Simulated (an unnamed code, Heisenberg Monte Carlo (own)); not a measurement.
# From J_ij to an ordering temperature, by hand: BaMn2Sb2

Task: from a short table of exchange couplings for BaMn2Sb2, derive the molecular field and what follows from it.

Calculated with the unnamed code; LDA; plane-wave spin-polarised DFT, collinear, default PAW files, exchange couplings from one run's states.

**What experiment says.**

“Antiferromagnetism in semiconducting SrMn2Sb2 and BaMn2Sb2 single crystals” (2017, arxiv:1710.05976) reports for BaMn2Sb2, tetragonal ThCr2Si2-type, by derivative of magnetic susceptibility (Sn-flux crystal, 3 T): ordering temperature (Neel temperature) 450 ± 5 K [from the peak in the susceptibility derivative; linear extrapolation of chi_c suggests …].

In doubt: couplings from runs with rigid moments are approximate, which bears on exchange couplings and what follows from them.

## (1) Starting point

The structure is tetragonal, space group I4/mmm (No. 139). Conventional cell: a = 4.530 Å, b = 4.530 Å, c = 12.944 Å, α = 90.00°, β = 90.00°, γ = 90.00°. Ba has 8 Sb at 3.66 Å and 8 Mn at 3.95 Å nearest. Mn has 4 Sb at 2.70 Å and 4 Mn at 3.20 Å and 4 Ba at 3.95 Å nearest. Nearest to Sb lie 4 Mn at 2.70 Å and 1 Sb at 3.53 Å and 4 Ba at 3.66 Å. Farther neighbours are not listed.

## (2) What the run gave

File input.yaml:

```yaml
crystal:
  lattice:
    - [-2.265153, 2.265153, 6.471912]
    - [2.265153, -2.265153, 6.471912]
    - [2.265153, 2.265153, -6.471912]
  atoms:
    - { symbol: Ba, position: [0.0, 0.0, 0.0] }
    - { symbol: Mn, position: [0.75, 0.25, 0.5], spin: 3.5 }
    - { symbol: Mn, position: [0.25, 0.75, 0.5], spin: -3.5 }
    - { symbol: Sb, position: [0.636233, 0.636233, 0.0] }
    - { symbol: Sb, position: [0.363767, 0.363767, 0.0] }
magnetization:
  spin_polarized: true
kpoints:
  mp_grid: { grid: [14, 14, 14] }
  band_path:
    path:
      - [0.0, 0.0, 0.0]
      - [0.0, 0.0, 0.5]
      - [0.25, 0.25, 0.25]
      - [0.0, 0.5, 0.0]
      - [0.0, 0.0, 0.0]
      - [0.5, 0.5, -0.5]
      - [0.280624562, 0.719375438, -0.280624562]
    npoints: 11
hamiltonian:
  xc: lda
scf:
  occupations: { method: fermi_dirac, width: 0.1 }
  lower_state_search: "off"
output:
  write_bands: true
  eigenstates:
    nscf_kmesh: { grid: [14, 14, 14] }
    top_band: c52
    exchange_couplings: { magnetic: [{ species: Mn }], moments: rigid }
checkpoint:
  read: ground.run
```

The run is started by

```
$ dft run input.yaml --threads 4 --pin off --max-ram 8192MiB --backend cpu --events-out ev --progress --plain --runs-dir out
```

Numbers of over 12 decimals in the logs are rounded to 6 here.

Output:

```text
[...]
k-point 0 ↑: bands = [... 31 lower, 8.2651, 9.9274, 9.9274, 10.2505, 10.6641, 10.7219, 11.2869, 12.3594, ... 8 higher]
  k-point 1 ↑: bands = [... 31 lower, 8.2900, 9.7168, 9.7420, 10.2964, 10.7737, 10.7904, 11.3020, 12.0137, ... 8 higher]
  k-point 2 ↑: bands = [... 31 lower, 8.3060, 9.3742, 9.4073, 10.3289, 10.8109, 10.9693, 11.3402, 11.6893, ... 8 higher]
  k-point 243 ↓: bands = [... 31 lower, 8.8280, 9.2898, 10.0420, 10.0420, 10.5038, 10.5117, 11.2933, 11.8477, ... 8 higher]
[key lines of the parts left out:]
SCF converged after 3 iterations
Magnetization: -0.0000 μB (35.0000 up, 35.0000 down)
Free energy (F): -26134.798897 eV
Fermi energy:    10.398933 eV
```

Elapsed: 7.9 min, on 4 threads of Arm Neoverse V1, shared host; peak memory 3.1 GiB; 31 min of CPU time.

This run about the antiferromagnetic state, at rigid moments, gave the couplings below. The convention is E = −Σ J_ij e_i·e_j over ordered pairs of unit vectors, so every pair counts twice and J > 0 favours parallel moments. The Mn atoms that carry the moments see the same couplings, so one of them stands for all; s is +1 for neighbours whose moment is parallel in this state and −1 for opposed ones.

```
distance (Å)  neighbours z   s  J (meV)
        3.20             4  -1    -32.3
        4.53             4  +1    -9.86
        6.41             4  +1   -0.746
        6.47             2  -1     1.81
        7.16             8  -1    0.771
        7.22             8  +1      1.2
        7.90             4  -1    0.345
        7.90             4  -1    -1.69
```

Shells beyond 7.90 Å are left out: from this cut on the running sum stays, over the next shells, within 2.5 % of the sum out to 11.6 Å, so closeness to the program's value is partly built in; the exercise shows the formula.

## (3) Mean-field temperature

Replace the neighbours of one spin by their thermal mean, ⟨e_j⟩ = s_j m ẑ. Since each pair enters the energy twice, the spin feels E = −h e_z with h = 2 J₀ m and J₀ = Σ z s J. A classical unit vector in this field has m = L(h/k_BT), and the Langevin function starts as L(x) ≈ x/3. A solution with m ≠ 0 first appears where 2 J₀/(3 k_BT) = 1.

| distance (Å) | z × s × J | term (meV) | running J₀ (meV) | 2 J₀/3k_B (K) |
| --- | --- | --- | --- | --- |
| 3.20 | 4 × (-1) × (-32.3) | 129 | 129 | 1000 |
| 4.53 | 4 × (+1) × (-9.86) | -39.4 | 89.8 | 694 |
| 6.41 | 4 × (+1) × (-0.746) | -2.98 | 86.8 | 671 |
| 6.47 | 2 × (-1) × (1.81) | -3.62 | 83.2 | 643 |
| 7.16 | 8 × (-1) × (0.771) | -6.17 | 77.0 | 596 |
| 7.22 | 8 × (+1) × (1.2) | 9.6 | 86.6 | 670 |
| 7.90 | 4 × (-1) × (0.345) | -1.38 | 85.2 | 659 |
| 7.90 | 4 × (-1) × (-1.69) | 6.76 | 92.0 | 712 |

With k_B = 0.08617 meV/K: T = 2 × 91.97 / (3 × 0.08617) = 712 K. The program, summing all shells, gives 716 K.

## (4) A check against total energies

The energy of a collinear order is −Σ z s J a spin, with the signs s of that order. Summed by program over every pair out to 11.6 Å, against the free energies of self-consistent runs at a smearing of 0.1 eV (meV a magnetic atom, above «antiferro +−»; q in fractions of the reciprocal vectors of the smallest cell):

| typed order | from the couplings | self-consistent | largest moment (μB) |
| --- | --- | --- | --- |
| antiferro q=(0,0,1/2) +−+− | 42.9 | 83.7 | 3.50 |
| antiferro q=(0,0,1/2) +−−+ | 65.8 | 85.8 | 3.51 |
| ferro ++ | 245 | 195 | 3.44 |

## (5) Outcome

```json
{"J₀ from the table": "92.0 meV", "mean-field temperature by hand": "712 K", "mean-field temperature of the program": "716 K"}
```

In words: The table gives J₀ = 92.0 meV and a mean-field temperature of 712 K, 0.56 % from the program's value. Summed by distance, the neighbours at 3.20 Å support the order most, with 129 meV. The negative terms, 5 of 8, work against the order and lower J₀ by 53.6 meV together. The couplings miss the energies of the other orders by up to 49 %; leaving out the last 1 Å of pairs moves the sums by up to 1.90 meV. Fluctuations lower the estimate: 284 K by Tyablikov, 342 K by Monte Carlo (own code), smoothed heat-capacity peak and 380 K by its susceptibility peak, against 716 K in mean field.

Caveats: The temperatures are classical; quantum spins would order higher, so which level comes nearest to experiment can rest on a cancellation. On simple test lattices, Monte Carlo cells of this size put the heat-capacity peak about 5 % under the transition. Couplings at another state differ pair by pair by 28 % of their summed size (both at rigid moments), so a Heisenberg model is only rough here. In sibling runs with other settings (strain; 2 of 2 at rigid moments) the mean-field temperature, where this order stays the lowest by its couplings, runs from 681 to 741 K. This exercise is set only for crystals whose listed pairs give the program's mean-field value within 4 %, so that agreement is no test of the method. Temperatures are for classical spins of fixed length. Couplings at rigid moments can miss size and sign. The cell is a computed entry of a database, at its computed volume; whether it is the phase that this substance takes at low temperature was not checked, so the results belong to this structure alone. The program's own search for lower states was off in the run that this rests on.

Comparison with the measured values:

```
                quantity  measured  mean field, by hand      Tyablikov  Monte Carlo (own code), smoothed heat-capacity peak  its susceptibility peak
ordering temperature (K)       450        712 (+58.1 %)  284 (-37.0 %)                                        342 (-23.9 %)            380 (-15.5 %)
```

Measured values from arxiv:1710.05976 (2017).

How well it matches: For the ordering temperature, of the levels listed nearest comes its susceptibility peak (-15.5 %) and farthest mean field, by hand (+58.1 %). No cell relaxation is part of this session.

[Logs and program files are shortened in this print: banners, set-up blocks, solver, clock and traceback lines can be left out without a mark of their own.]

[Logs are printed without paths, hosts, clocks, repeated set-up lines and the standing remarks that a program may print on its own settings, such as how far it seeks lower states.]

[Hosts, paths, dates, database ids (printed as entryN), source tags and the programs' standing remarks are cut or masked in the printed files.]

[Where a cell is said to come from a database of computed structures, the database is the Materials Project.]
